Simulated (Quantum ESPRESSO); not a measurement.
# Monolayer ZrBrN: surface electronic structure, part 3 of 3

How far below the vacuum do the levels of monolayer ZrBrN lie, and where along the normal do they sit?

Quantum ESPRESSO 7.5; DFT, PBEsol, plane waves, ultrasoft GBRV pseudopotentials, scalar-relativistic.

So far. Step 2 (The crystal that the slab is cut from): At this level the gap is 1.54 eV on the k-mesh of the self-consistent run, which can miss the band edges.

## (7) Bands by layer

The bands are solved at chosen points on the fixed potential, and their plane-wave coefficients give each state's share by layer.

bands.in

```
&control
  calculation = 'bands'
  prefix = 'pes'
  outdir = './tmp'
  pseudo_dir = './pp'
  verbosity = 'high'
/
&system
  ibrav = 0
  nat = 6
  ntyp = 3
  ecutwfc = 40.0
  ecutrho = 200.0
  occupations = 'smearing'
  nbnd = 33
  smearing = 'fd'
  degauss = 0.00147
/
&electrons
  conv_thr = 3.6e-08
  mixing_beta = 0.3
  electron_maxstep = 120
  mixing_mode = 'local-TF'
  diago_full_acc = .true.
/
ATOMIC_SPECIES
Br 79.9040 br_pbesol_v1.4.uspp.F.UPF
Zr 91.2240 zr_pbesol_v1.uspp.F.UPF
N 14.0070 n_pbesol_v1.2.uspp.F.UPF
CELL_PARAMETERS angstrom
 3.565302880 0.000000000 0.000000000
 0.000000000 4.073706790 0.000000000
 0.000000000 0.000000000 21.090700000
ATOMIC_POSITIONS crystal
Br 0.500000000 0.500000000 0.640075020
Zr 0.000000000 0.500000000 0.541794220
N 0.000000000 0.000000000 0.513503130
N 0.500000000 0.500000000 0.486496870
Zr 0.500000000 0.000000000 0.458205780
Br 0.000000000 0.000000000 0.359924980
K_POINTS crystal
48
 0.50000000 0.00000000 0.00000000 1
 0.45833333 0.00000000 0.00000000 1
 0.41666667 0.00000000 0.00000000 1
 0.37500000 0.00000000 0.00000000 1
 0.33333333 0.00000000 0.00000000 1
 0.29166667 0.00000000 0.00000000 1
 ! [... 40 more points ...]
 0.50000000 0.08333333 0.00000000 1
 0.50000000 0.04166667 0.00000000 1
```

Run with:

```bash
OMP_NUM_THREADS=1 mpirun -n 4 pw.x -nk 4 -in bands.in > bands.out
```

Run time: 57 s. Hardware: 4 MPI ranks of AMD EPYC 9R14 (Zen 4), shared host; 3.8 min of CPU time.

A(k,E), total over k along the path and E. Zero: valence-band maximum.

Ten even steps from '0' (0.06 eV⁻¹) to '9' (5.22 eV⁻¹), each cell a mean:
```
433566544321000000112454443344
444333444432111124444444421123
344444444333456642111111244553
765444322343444444433323347987
223321233346643344455777664222
000012100121112221222111110000
000001222100000000000000000000
000000010000000000000000000000
000000000000000000000000000000
000000111100000000000000000000
111112333321000000000000012111
766554434456544421111112444677
344567766544555576577776544333
223567666665422237644665432222
764443222345665543678888876667
889732222234567667887544566888
455676666655668996311223334554
110112222222232123443222344221
000000111111100000012333210000
000000000000000000000000000000
000000000000000000000000000000
000000000000000000000000000000
```
Columns: k along the path (Å⁻¹) from 0 to 3.30 (not evenly spaced); rows upwards: E (eV) from -6.80 to 5.62.

A(k,E), top over k along the path and E. Zero: valence-band maximum.

Ten even steps from '0' (0.01 eV⁻¹) to '9' (1.64 eV⁻¹), each cell a mean:
```
333566544331000000011333333333
333223444321100012222222210013
223333333222333321000000122342
433333222332233333322111223544
112111233334432233333444432111
000000000010011111111000000000
000000000000000000000000000000
000000000000000000000000000000
000000000000000000000000000000
000000000000000000000000000000
111111122211111000000000000001
666543445556666521111001112466
234579988765556697566555566432
222469877777432349744555532222
653452222346776654687898877666
569621111112233334688655555555
554443222222234443211233333455
110011111111111111111111122222
000000000000000000000111000000
000000000000000000000000000000
000000000000000000000000000000
000000000000000000000000000000
```
Columns: k along the path (Å⁻¹) from 0 to 3.30 (not evenly spaced); rows upwards: E (eV) from -6.80 to 5.62.

A(k,E), middle over k along the path and E. Zero: valence-band maximum.

Values in eV⁻¹, 12 rows by 16 columns, each cell a mean:
```
0.94 0.94 0.85 0.78 0.69 0.55 0.31 0.24 0.29 0.77 1.07 1.48 1.52 1.01 0.71 0.86
1.71 1.48 1.43 1.09 1.00 1.00 1.13 1.64 1.61 0.82 0.55 0.50 0.57 1.22 1.92 1.85
1.01 1.08 0.85 0.69 0.76 1.20 1.51 1.03 0.98 1.26 1.53 1.77 1.81 1.74 1.32 1.03
0.11 0.12 0.31 0.67 0.68 0.43 0.15 0.17 0.17 0.17 0.21 0.18 0.17 0.17 0.13 0.11
0.08 0.07 0.08 0.16 0.20 0.11 0.07 0.06 0.06 0.06 0.07 0.07 0.08 0.10 0.10 0.08
0.20 0.19 0.29 0.75 0.88 0.65 0.15 0.09 0.08 0.08 0.10 0.11 0.14 0.48 0.57 0.23
1.39 1.19 1.12 0.64 0.45 0.66 0.88 0.60 0.59 0.66 0.92 1.05 1.30 1.25 1.18 1.42
0.85 1.13 0.98 0.85 0.86 0.83 0.78 0.56 0.55 0.86 1.12 1.65 1.38 0.74 0.61 0.73
2.12 1.98 1.54 1.38 1.39 1.51 1.83 2.50 2.50 1.82 1.39 0.76 0.79 1.33 1.88 2.14
0.42 0.42 0.87 1.05 1.04 1.02 1.12 1.11 1.14 1.39 1.30 1.00 1.02 1.18 0.82 0.46
0.06 0.07 0.09 0.15 0.18 0.22 0.19 0.12 0.11 0.14 0.26 0.52 0.47 0.20 0.09 0.07
0.03 0.03 0.04 0.04 0.04 0.04 0.05 0.04 0.04 0.04 0.05 0.06 0.06 0.05 0.04 0.03
```
Columns: k along the path (Å⁻¹) from 0 to 3.30 (not evenly spaced); rows upwards: E (eV) from -6.80 to 5.62.

Peaks of A(k,E) at the labelled points: for each region the eleven nearest the zero at most, each over 6 % of that point's highest, and the highest may be left out; weight and spread sum the levels within three half widths or 0.3 eV, so near peaks share levels. Peaks of the spectral function, the first 40 of 92 rows:

```
point  weight on  E (eV)  A (1/eV)  weight near the peak  rms spread of levels (eV)
    X      total   -3.86     3.601                     2                          0
    X      total      -3      7.04                     6                      0.235
    X      total   -2.52     4.286                     6                      0.235
    X      total   -1.02     6.186                     4                      0.047
    X      total    3.58     4.751                     4                      0.126
    X      total     3.7     4.786                     4                      0.126
    X      total     4.6     3.613                     2                          0
    X      total    5.52     3.442                     2                          0
    X        top   -3.88     1.316                 0.773                          0
    X        top      -3     1.286                 1.409                      0.248
    X        top   -2.52     1.406                 1.409                      0.248
    X        top   -0.98     1.722                 1.078                      0.031
    X        top    3.56     0.841                 0.687                      0.126
    X        top    4.62     0.895                 0.502                          0
    X        top    5.52     1.001                 0.588                          0
    X     middle   -3.86     0.974                 0.453                          0
    X     middle      -3     4.468                 3.182                       0.18
    X     middle   -1.06     2.979                 1.844                      0.022
    X     middle     3.7     3.119                 2.625                      0.126
    X     middle     4.6     1.828                 0.996                          0
    X     middle    5.52     1.443                 0.822                          0
    Γ      total   -4.54     1.867                     1                          0
    Γ      total    -3.6      4.93                     3                      0.021
    Γ      total   -2.02     4.243                     5                      0.312
    Γ      total   -1.52     3.692                     5                      0.368
    Γ      total   -1.06      2.63                     4                      0.415
    Γ      total    -0.5     2.259                     3                      0.425
    Γ      total   -0.02     2.034                     2                      0.251
    Γ      total     1.8     1.757                     1                          0
    Γ      total    3.26      3.29                     2                      0.036
    Γ      total    4.46     3.814                     3                      0.157
    Γ      total    5.54     3.163                     3                      0.252
    Γ        top   -4.54     0.346                 0.186                          0
    Γ        top    -3.6     0.673                 0.388                      0.022
    Γ        top      -2     1.545                  1.96                      0.305
    Γ        top    -1.5     1.637                 2.147                      0.359
    Γ        top   -1.08     1.113                 1.704                      0.385
    Γ        top   -0.52     0.692                 0.826                      0.343
    Γ        top     1.8     0.179                 0.084                          0
    Γ        top    3.28     0.911                 0.559                      0.036
```

States with weight above 0.08 nearest the zero at X of the zone, within the window kept, -4.7 to 5.7 eV (levels that the program groups as degenerate share a row):

```
E (eV)  weight, total  weight, top  weight, middle
 -3.87           2.00         0.77            0.45
 -3.00           2.00         0.15            1.71
 -3.00           2.00         0.51            0.99
 -2.50           2.00         0.76            0.49
 -1.06           2.00         0.13            1.74
 -0.97           2.00         0.95            0.10
  3.50           2.00         0.36            1.29
  3.75           2.00         0.33            1.34
  4.61           2.00         0.50            1.00
  5.53           2.00         0.59            0.82
```

States with weight above 0.08 nearest the zero at Γ of the zone, within the window kept, -4.7 to 5.7 eV (levels that the program groups as degenerate share a row):

```
E (eV)  weight, total  weight, top  weight, middle
 -2.27           1.00         0.26            0.48
 -2.05           1.00         0.35            0.30
 -1.96           1.00         0.40            0.20
 -1.58           1.00         0.46            0.07
 -1.42           1.00         0.49            0.03
 -1.04           1.00         0.44            0.11
 -0.50           1.00         0.31            0.38
  0.00           1.00         0.07            0.85
  1.79           1.00         0.08            0.83
  3.23           1.00         0.26            0.49
```

States with weight above 0.08 nearest the zero at Y of the zone, within the window kept, -4.7 to 5.7 eV (levels that the program groups as degenerate share a row):

```
E (eV)  weight, total  weight, top  weight, middle
 -3.75           2.00         0.51            0.98
 -3.48           2.00         0.06            1.88
 -3.41           2.00         0.21            1.58
 -2.66           2.00         0.95            0.10
 -1.57           2.00         0.69            0.63
 -0.97           2.00         0.88            0.23
  2.86           2.00         0.50            1.00
  3.92           2.00         0.49            1.03
  4.20           2.00         0.34            1.32
```

States with weight above 0.08 nearest the zero at S of the zone, within the window kept, -4.7 to 5.7 eV (levels that the program groups as degenerate share a row):

```
E (eV)  weight, total  weight, top  weight, middle
 -4.72           2.00         0.18            1.63
 -3.39           2.00         0.80            0.40
 -2.52           2.00         0.89            0.22
 -2.43           2.00         0.40            1.20
 -1.69           2.00         0.73            0.53
 -1.57           2.00         0.20            1.60
  3.15           2.00         0.51            0.99
  3.27           2.00         0.24            1.51
  4.98           2.00         0.35            1.30
  5.52           2.00         0.51            0.98
```

## (8) Constant-energy maps: self-consistent run

Analysers record intensity over the zone at fixed energy, so the same weights are taken on a square grid of wave vectors.

scf.in

```
&control
  calculation = 'scf'
  prefix = 'pes'
  outdir = './tmp'
  pseudo_dir = './pp'
  tprnfor = .true.
/
&system
  ibrav = 0
  nat = 6
  ntyp = 3
  ecutwfc = 40.0
  ecutrho = 200.0
  occupations = 'smearing'
  nbnd = 33
  smearing = 'fd'
  degauss = 0.00147
/
&electrons
  conv_thr = 3.6e-08
  mixing_beta = 0.3
  electron_maxstep = 120
  mixing_mode = 'local-TF'
/
ATOMIC_SPECIES
Br 79.9040 br_pbesol_v1.4.uspp.F.UPF
Zr 91.2240 zr_pbesol_v1.uspp.F.UPF
N 14.0070 n_pbesol_v1.2.uspp.F.UPF
CELL_PARAMETERS angstrom
 3.565302880 0.000000000 0.000000000
 0.000000000 4.073706790 0.000000000
 0.000000000 0.000000000 21.090700000
ATOMIC_POSITIONS crystal
Br 0.500000000 0.500000000 0.640075020
Zr 0.000000000 0.500000000 0.541794220
N 0.000000000 0.000000000 0.513503130
N 0.500000000 0.500000000 0.486496870
Zr 0.500000000 0.000000000 0.458205780
Br 0.000000000 0.000000000 0.359924980
K_POINTS automatic
8 6 1 0 0 0
```

Run with:

```bash
OMP_NUM_THREADS=1 mpirun -n 4 pw.x -nk 4 -in scf.in > scf.out
```

Elapsed: 43 s, on 4 MPI ranks.

This step gave:

```
Fermi energy      : -0.2509 eV
gap on the k-mesh : 1.793 eV
```

## (9) Maps in the surface zone

bands.in: that of step 7 with these lines changed.

```diff
@@ -41,11 +41,11 @@
 K_POINTS crystal
-48
- 0.50000000 0.00000000 0.00000000 1
- 0.45833333 0.00000000 0.00000000 1
- 0.41666667 0.00000000 0.00000000 1
- 0.37500000 0.00000000 0.00000000 1
- 0.33333333 0.00000000 0.00000000 1
- 0.29166667 0.00000000 0.00000000 1
- ! [... 40 more points ...]
- 0.50000000 0.08333333 0.00000000 1
- 0.50000000 0.04166667 0.00000000 1
+81
+ 0.38263010 0.29459460 0.00000000 1
+ 0.45980130 0.29459460 0.00000000 1
+ -0.46302740 0.29459460 0.00000000 1
+ -0.38585620 0.29459460 0.00000000 1
+ -0.30868500 0.29459460 0.00000000 1
+ -0.23151370 0.29459460 0.00000000 1
+ ! [... 73 more points ...]
+ -0.07717120 0.00000000 0.00000000 1
+ 0.00000000 0.00000000 0.00000000 1
```

Run with:

```bash
OMP_NUM_THREADS=1 mpirun -n 4 pw.x -nk 4 -in bands.in > bands.out
```

Run time: 77 s. Hardware: 4 MPI ranks; 5.1 min of CPU time.

A(k, E = -0.30 eV), top over kx and ky. Zero: valence-band maximum; centre [0, 0, 0]; axes [1, 0, 0], [0, 1, 0].

Ten even steps from '_' (0.008 eV⁻¹) to '@' (0.161 eV⁻¹):
```
..____..______..::..______..____..
______________......______________
______________......______________
______________......______________
______________......______________
::....::..____..::..____..::....::
::....::::..::**%%**::..::::....::
............--@@**@@--............
::....::::::--@@@@@@--::::::....::
............--@@**@@--............
::....::::..::**%%**::..::::....::
::....::..____..::..____..::....::
______________......______________
______________......______________
______________......______________
______________......______________
..____..______..::..______..____..
```
Columns: kx (Å⁻¹) from -1.09 to 1.09; rows upwards: ky (Å⁻¹) from -1.09 to 1.09.

A(k, E = -0.80 eV), top over kx and ky. Zero: valence-band maximum; centre [0, 0, 0]; axes [1, 0, 0], [0, 1, 0].

Ten even steps from '_' (0.02 eV⁻¹) to '@' (1.98 eV⁻¹):
```
__....__..______==______..__....__
________________::________________
________________::________________
________________::________________
________________::________________
__....____....::##::....____....__
__::::__________++__________::::__
::----::....__@@..@@__....::----::
--::::--==@@__::__::__@@==--::::--
::----::....__@@..@@__....::----::
__::::__________++__________::::__
__....____....::##::....____....__
________________::________________
________________::________________
________________::________________
________________::________________
__....__..______==______..__....__
```
Columns: kx (Å⁻¹) from -1.09 to 1.09; rows upwards: ky (Å⁻¹) from -1.09 to 1.09.

Levels are drawn here with a half width of 0.05 eV, so heights of A(k,E) don't compare between steps with other widths.

In the map at -0.30 eV the intensity peaks 0.14 Å⁻¹ from the map's centre (the map runs past the first zone), and 10 % of the points pass 30 % of that peak; the grid step of 0.14 Å⁻¹ is coarse against sharp contours.

## (10) Results

| Quantity | Value |
| --- | --- |
| ionisation potential | 6.36 eV |
| electron affinity (Kohn–Sham) | 4.56 eV |

What this shows: The valence top of monolayer ZrBrN lies 6.36 eV below the vacuum and the lowest empty level 4.56 eV. The gap on the path is direct at Γ. The scalar-relativistic gap is 0.25 eV wider than in the crystal as given, the usual direction, since the bands that disperse along the stacking narrow in few sheets; relaxation of the sheet may add to it. At 21.2 eV the valence spectrum has its highest listed peaks within 10.8 eV at 1.6 eV (Br 4p) and 3.4 eV (mixed, Br 4p leading). At 1486.7 eV the valence spectrum has its highest listed peak within 13 eV at 1.6 eV (Br 4p), and the deeper Zr 4p line at 26.3 eV is higher still (without the spin–orbit splitting that a measurement shows). The shell named is the one with most of the intensity, cross sections included, not always the one with most states there. In the main run, from 1486.7 eV towards hard X-rays the Br 4s share grows by 19 points, as its cross section falls more slowly with photon energy than those of the shells it gains on. The affinity uses the Kohn–Sham gap, which is too small, so the true affinity is lower and the true ionisation potential usually higher.

[Logs are printed without paths, hosts, clocks, repeated set-up lines and the standing remarks that a program may print on its own settings, such as how far it seeks lower states.]

[Hosts, paths, dates, database ids (printed as entryN), source tags and the programs' standing remarks are cut or masked in the printed files.]

[Maps of the electrostatic potential energy from the unnamed code leave out the sawtooth potential of an applied field or a dipole correction, so their vacuum need not be flat; work functions include it.]
